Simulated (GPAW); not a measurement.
# Dielectric function and optical constants of CuAgO2, part 2 of 2

Aim: the dielectric function of CuAgO2, and the optical constants that follow from it.

GPAW 26.7.0; DFT, PBE, plane-wave PAW (GPAW data sets), scalar-relativistic, RPA, optical limit.

So far. Step 2 (Ground state): There are states at the Fermi level within the smearing, so the occupations stay smeared and the carriers get a Drude term.

### 4. Dielectric function, RPA (continued)

Sum at mesh points, not converged in k. The Im ε by photon energy; read off at these points:

| photon energy (eV) | E ∥ x | E ∥ z |
| --- | --- | --- |
| 0.50 | 58.5 | 31.0 |
| 1.00 | 12.8 | 5.92 |
| 1.50 | 7.66 | 5.05 |
| 2.00 | 5.94 | 5.81 |
| 2.50 | 4.74 | 7.15 |
| 3.00 | 5.12 | 12.8 |
| 3.50 | 6.36 | 8.39 |
| 3.85 | 6.84 | 6.90 |
| 4.00 | 6.35 | 6.80 |
| 4.50 | 5.47 | 8.05 |
| 5.00 | 3.16 | 4.80 |
| 5.50 | 2.65 | 2.89 |
| 6.00 | 2.30 | 2.23 |
| 6.50 | 1.38 | 1.94 |
| 7.00 | 1.06 | 2.08 |
| 7.50 | 0.748 | 1.64 |
| 8.00 | 0.767 | 1.55 |
| 8.50 | 0.830 | 1.88 |
| 9.00 | 1.03 | 2.18 |
| 9.50 | 1.32 | 1.83 |
| 10.00 | 1.29 | 1.82 |
| 10.50 | 1.38 | 1.70 |
| 11.00 | 1.61 | 1.79 |
| 11.50 | 1.56 | 1.51 |
| 12.00 | 1.66 | 1.27 |
| 12.50 | 1.70 | 1.36 |
| 13.00 | 1.75 | 1.46 |
| 13.50 | 1.83 | 1.55 |
| 13.69 | 1.86 | 1.59 |
| 14.00 | 1.73 | 1.60 |
| 14.50 | 1.49 | 1.49 |
| 15.00 | 1.63 | 1.42 |
| 15.50 | 1.65 | 1.47 |
| 16.00 | 1.71 | 1.29 |
| 16.50 | 1.53 | 1.24 |
| 17.00 | 1.53 | 1.16 |
| 17.50 | 1.47 | 1.14 |
| 18.00 | 1.41 | 1.17 |
| 18.50 | 1.19 | 1.24 |
| 19.00 | 1.19 | 1.24 |
| 19.50 | 1.02 | 1.36 |

Values under 1 per cm are given as 1; sum at mesh points, not converged in k. The absorption coefficient by photon energy:

| photon energy (eV) | E ∥ x (1/cm) | E ∥ z (1/cm) |
| --- | --- | --- |
| 1.01 | 4.3e5 | 1.9e5 |
| 1.99 | 3.9e5 | 2.1e5 |
| 3.02 | 4.1e5 | 6.4e5 |
| 3.98 | 7.3e5 | 6.9e5 |
| 4.98 | 8.4e5 | 1.0e6 |
| 6.02 | 7.9e5 | 7.3e5 |
| 6.99 | 5.3e5 | 6.6e5 |
| 8.03 | 3.0e5 | 5.4e5 |
| 9.02 | 3.6e5 | 7.8e5 |
| 10.03 | 5.0e5 | 7.9e5 |
| 11.03 | 6.6e5 | 8.9e5 |
| 12.02 | 7.5e5 | 7.2e5 |
| 13.00 | 8.9e5 | 8.2e5 |
| 14.04 | 1.0e6 | 1.0e6 |
| 14.96 | 1.0e6 | 9.9e5 |
| 16.03 | 1.2e6 | 1.0e6 |
| 16.96 | 1.2e6 | 1.0e6 |
| 18.05 | 1.4e6 | 1.1e6 |
| 18.97 | 1.3e6 | 1.2e6 |

Sum at mesh points, not converged in k. The loss function −Im 1/ε at q → 0 by energy loss; read off at these points:

| energy loss (eV) | E ∥ x | E ∥ z |
| --- | --- | --- |
| 0.50 | 0.00865 | 0.0227 |
| 1.00 | 0.0318 | 0.163 |
| 1.50 | 0.0983 | 0.0857 |
| 2.00 | 0.161 | 0.0778 |
| 2.50 | 0.208 | 0.0628 |
| 3.00 | 0.170 | 0.0661 |
| 3.50 | 0.145 | 0.119 |
| 4.00 | 0.157 | 0.143 |
| 4.50 | 0.176 | 0.124 |
| 5.00 | 0.242 | 0.161 |
| 5.50 | 0.371 | 0.285 |
| 6.00 | 0.372 | 0.420 |
| 6.50 | 0.672 | 0.513 |
| 7.00 | 0.941 | 0.468 |
| 7.27 | 1.13 | 0.530 |
| 7.44 | 0.959 | 0.567 |
| 7.50 | 0.874 | 0.565 |
| 8.00 | 0.512 | 0.486 |
| 8.50 | 0.368 | 0.392 |
| 9.00 | 0.287 | 0.389 |
| 9.50 | 0.326 | 0.458 |
| 10.00 | 0.329 | 0.473 |
| 10.50 | 0.307 | 0.444 |
| 11.00 | 0.330 | 0.498 |
| 11.50 | 0.339 | 0.567 |
| 11.79 | 0.343 | 0.609 |
| 12.00 | 0.341 | 0.572 |
| 12.50 | 0.371 | 0.483 |
| 13.00 | 0.385 | 0.469 |
| 13.50 | 0.393 | 0.466 |
| 14.00 | 0.471 | 0.497 |
| 14.50 | 0.490 | 0.560 |
| 15.00 | 0.454 | 0.556 |
| 15.50 | 0.466 | 0.567 |
| 16.00 | 0.491 | 0.640 |
| 16.50 | 0.578 | 0.655 |
| 17.00 | 0.565 | 0.679 |
| 17.50 | 0.615 | 0.646 |
| 18.00 | 0.673 | 0.618 |
| 18.50 | 0.778 | 0.625 |
| 19.00 | 0.785 | 0.635 |
| 19.50 | 0.924 | 0.613 |

Sum at mesh points, not converged in k. The reflectivity at normal incidence by photon energy; read off at these points:

| photon energy (eV) | E ∥ x (%) | E ∥ z (%) |
| --- | --- | --- |
| 0.50 | 84.5 | 73.5 |
| 1.00 | 74.8 | 38.2 |
| 1.50 | 53.5 | 25.2 |
| 2.00 | 39.0 | 27.5 |
| 2.50 | 27.8 | 31.4 |
| 3.00 | 25.4 | 41.2 |
| 3.18 | 25.9 | 42.9 |
| 3.50 | 29.9 | 39.1 |
| 4.00 | 35.3 | 32.7 |
| 4.50 | 37.4 | 39.7 |
| 4.93 | 41.5 | 46.1 |
| 5.00 | 41.1 | 46.0 |
| 5.50 | 25.8 | 37.1 |
| 6.00 | 33.0 | 28.0 |
| 6.07 | 33.5 | 26.8 |
| 6.50 | 25.5 | 18.2 |
| 7.00 | 17.5 | 16.8 |
| 7.50 | 5.79 | 13.0 |
| 8.00 | 3.18 | 9.32 |
| 8.50 | 3.20 | 10.7 |
| 9.00 | 4.58 | 13.5 |
| 9.50 | 6.26 | 11.7 |
| 10.00 | 6.10 | 12.1 |
| 10.50 | 6.66 | 10.0 |
| 11.00 | 8.09 | 12.7 |
| 11.50 | 7.81 | 10.8 |
| 12.00 | 8.49 | 7.74 |
| 12.50 | 8.94 | 7.45 |
| 13.00 | 9.48 | 8.13 |
| 13.50 | 10.3 | 8.98 |
| 14.00 | 10.9 | 10.0 |
| 14.50 | 8.72 | 10.2 |
| 15.00 | 9.46 | 9.24 |
| 15.50 | 9.96 | 10.2 |
| 16.00 | 11.3 | 9.38 |
| 16.50 | 11.4 | 8.96 |
| 17.00 | 11.0 | 8.28 |
| 17.50 | 11.8 | 7.41 |
| 18.00 | 13.0 | 7.41 |
| 18.50 | 11.7 | 8.38 |
| 19.00 | 11.9 | 8.52 |
| 19.50 | 11.9 | 9.76 |

Sum at mesh points, not converged in k. Im ε, E ∥ x against photon energy; read off at these points:

| photon energy (eV) | without local fields | with local fields |
| --- | --- | --- |
| 1.0 | 13.2 | 12.8 |
| 2.0 | 6.13 | 5.94 |
| 3.0 | 5.27 | 5.12 |
| 3.8 | 7.18 | 6.82 |
| 4.0 | 6.60 | 6.35 |
| 5.0 | 3.15 | 3.16 |
| 6.0 | 2.29 | 2.30 |
| 7.0 | 1.07 | 1.06 |
| 8.0 | 0.802 | 0.767 |
| 9.0 | 1.11 | 1.03 |
| 10.0 | 1.40 | 1.29 |
| 11.0 | 1.75 | 1.61 |
| 12.0 | 1.83 | 1.66 |
| 13.0 | 1.96 | 1.75 |
| 13.7 | 2.10 | 1.86 |
| 14.0 | 1.94 | 1.73 |
| 15.0 | 1.88 | 1.63 |
| 16.0 | 1.97 | 1.71 |
| 17.0 | 1.79 | 1.53 |
| 18.0 | 1.72 | 1.41 |
| 19.0 | 1.22 | 1.19 |

From ε follow the optical constants at some laser and lamp lines:

| wavelength (nm) | n x | k x | R (%) x | 1/α x | n z | k z | R (%) z | 1/α z |
| --- | --- | --- | --- | --- | --- | --- | --- | --- |
| 800 | 1.51 | 2.489 | 51.7 | 26 nm | 2.65 | 1.004 | 26.0 | 63 nm |
| 633 | 1.55 | 1.956 | 40.0 | 26 nm | 2.73 | 1.067 | 27.5 | 47 nm |
| 450 | 1.81 | 1.304 | 24.6 | 27 nm | 3.24 | 1.438 | 35.4 | 25 nm |
| 405 | 1.95 | 1.328 | 25.5 | 24 nm | 2.97 | 2.187 | 42.2 | 15 nm |
| 308 | 1.73 | 1.800 | 35.3 | 14 nm | 2.01 | 1.696 | 32.6 | 14 nm |
| 248 | 0.96 | 1.639 | 41.1 | 12 nm | 1.20 | 2.010 | 46.0 | 9.8 nm |
| 193 | 0.72 | 1.001 | 27.3 | 15 nm | 1.00 | 0.978 | 19.4 | 16 nm |

In reflection the computed colour is grey: x = 0.321, y = 0.330, luminous reflectivity 31 %.

### 5. Summary of results

In words: At this level (PBE, RPA) CuAgO2 is a metal. The mesh is too coarse to trust the carriers' weight, the reflectivity or the colour to better than tens of per cent. In reflection the computed colour is grey: x = 0.321, y = 0.330, luminous reflectivity 31 %. The carriers' damping of 0.1 eV is typed, not computed; it shapes the response at the lowest energies. The run has no spin polarisation; magnetic order or correlation, untested here, could change the spectrum. In this version of GPAW the matrix elements of the optical limit are incomplete, which can lower ε − 1 by up to a tenth where first-row anions or d states rule, and shift it by more in d metals. GPAW's carrier term has the form −ωp²/(ω + i·rate)², which damps like twice the rate and fails at low energy, so the curves leave the lowest energies out. The sum runs over mesh points 0.20 Å⁻¹ apart with no interpolation, so peaks are partly noise of the mesh, and the Drude plasma energy, a sum over the Fermi surface, isn't converged.

What the underlying runs cost (GPAW, PBE, CuAgO2, 4 atoms, cutoff 400 eV), all on 1 thread of Arm Neoverse V2, shared host:

| run | k-mesh | local-field cutoff | wall time |
| --- | --- | --- | --- |
| SCF | 9×9×9 | – | 1.9 min |
| states at fixed density | 12×12×12 | – | 7.1 min |
| dielectric function | 12×12×12 | 80 eV | 2.1 min |

Each time is that of one step. Some steps read the files of earlier runs, which need not all be listed here.

[Hosts, paths, dates, database ids (printed as entryN), source tags and the programs' standing remarks are cut or masked in the printed files.]
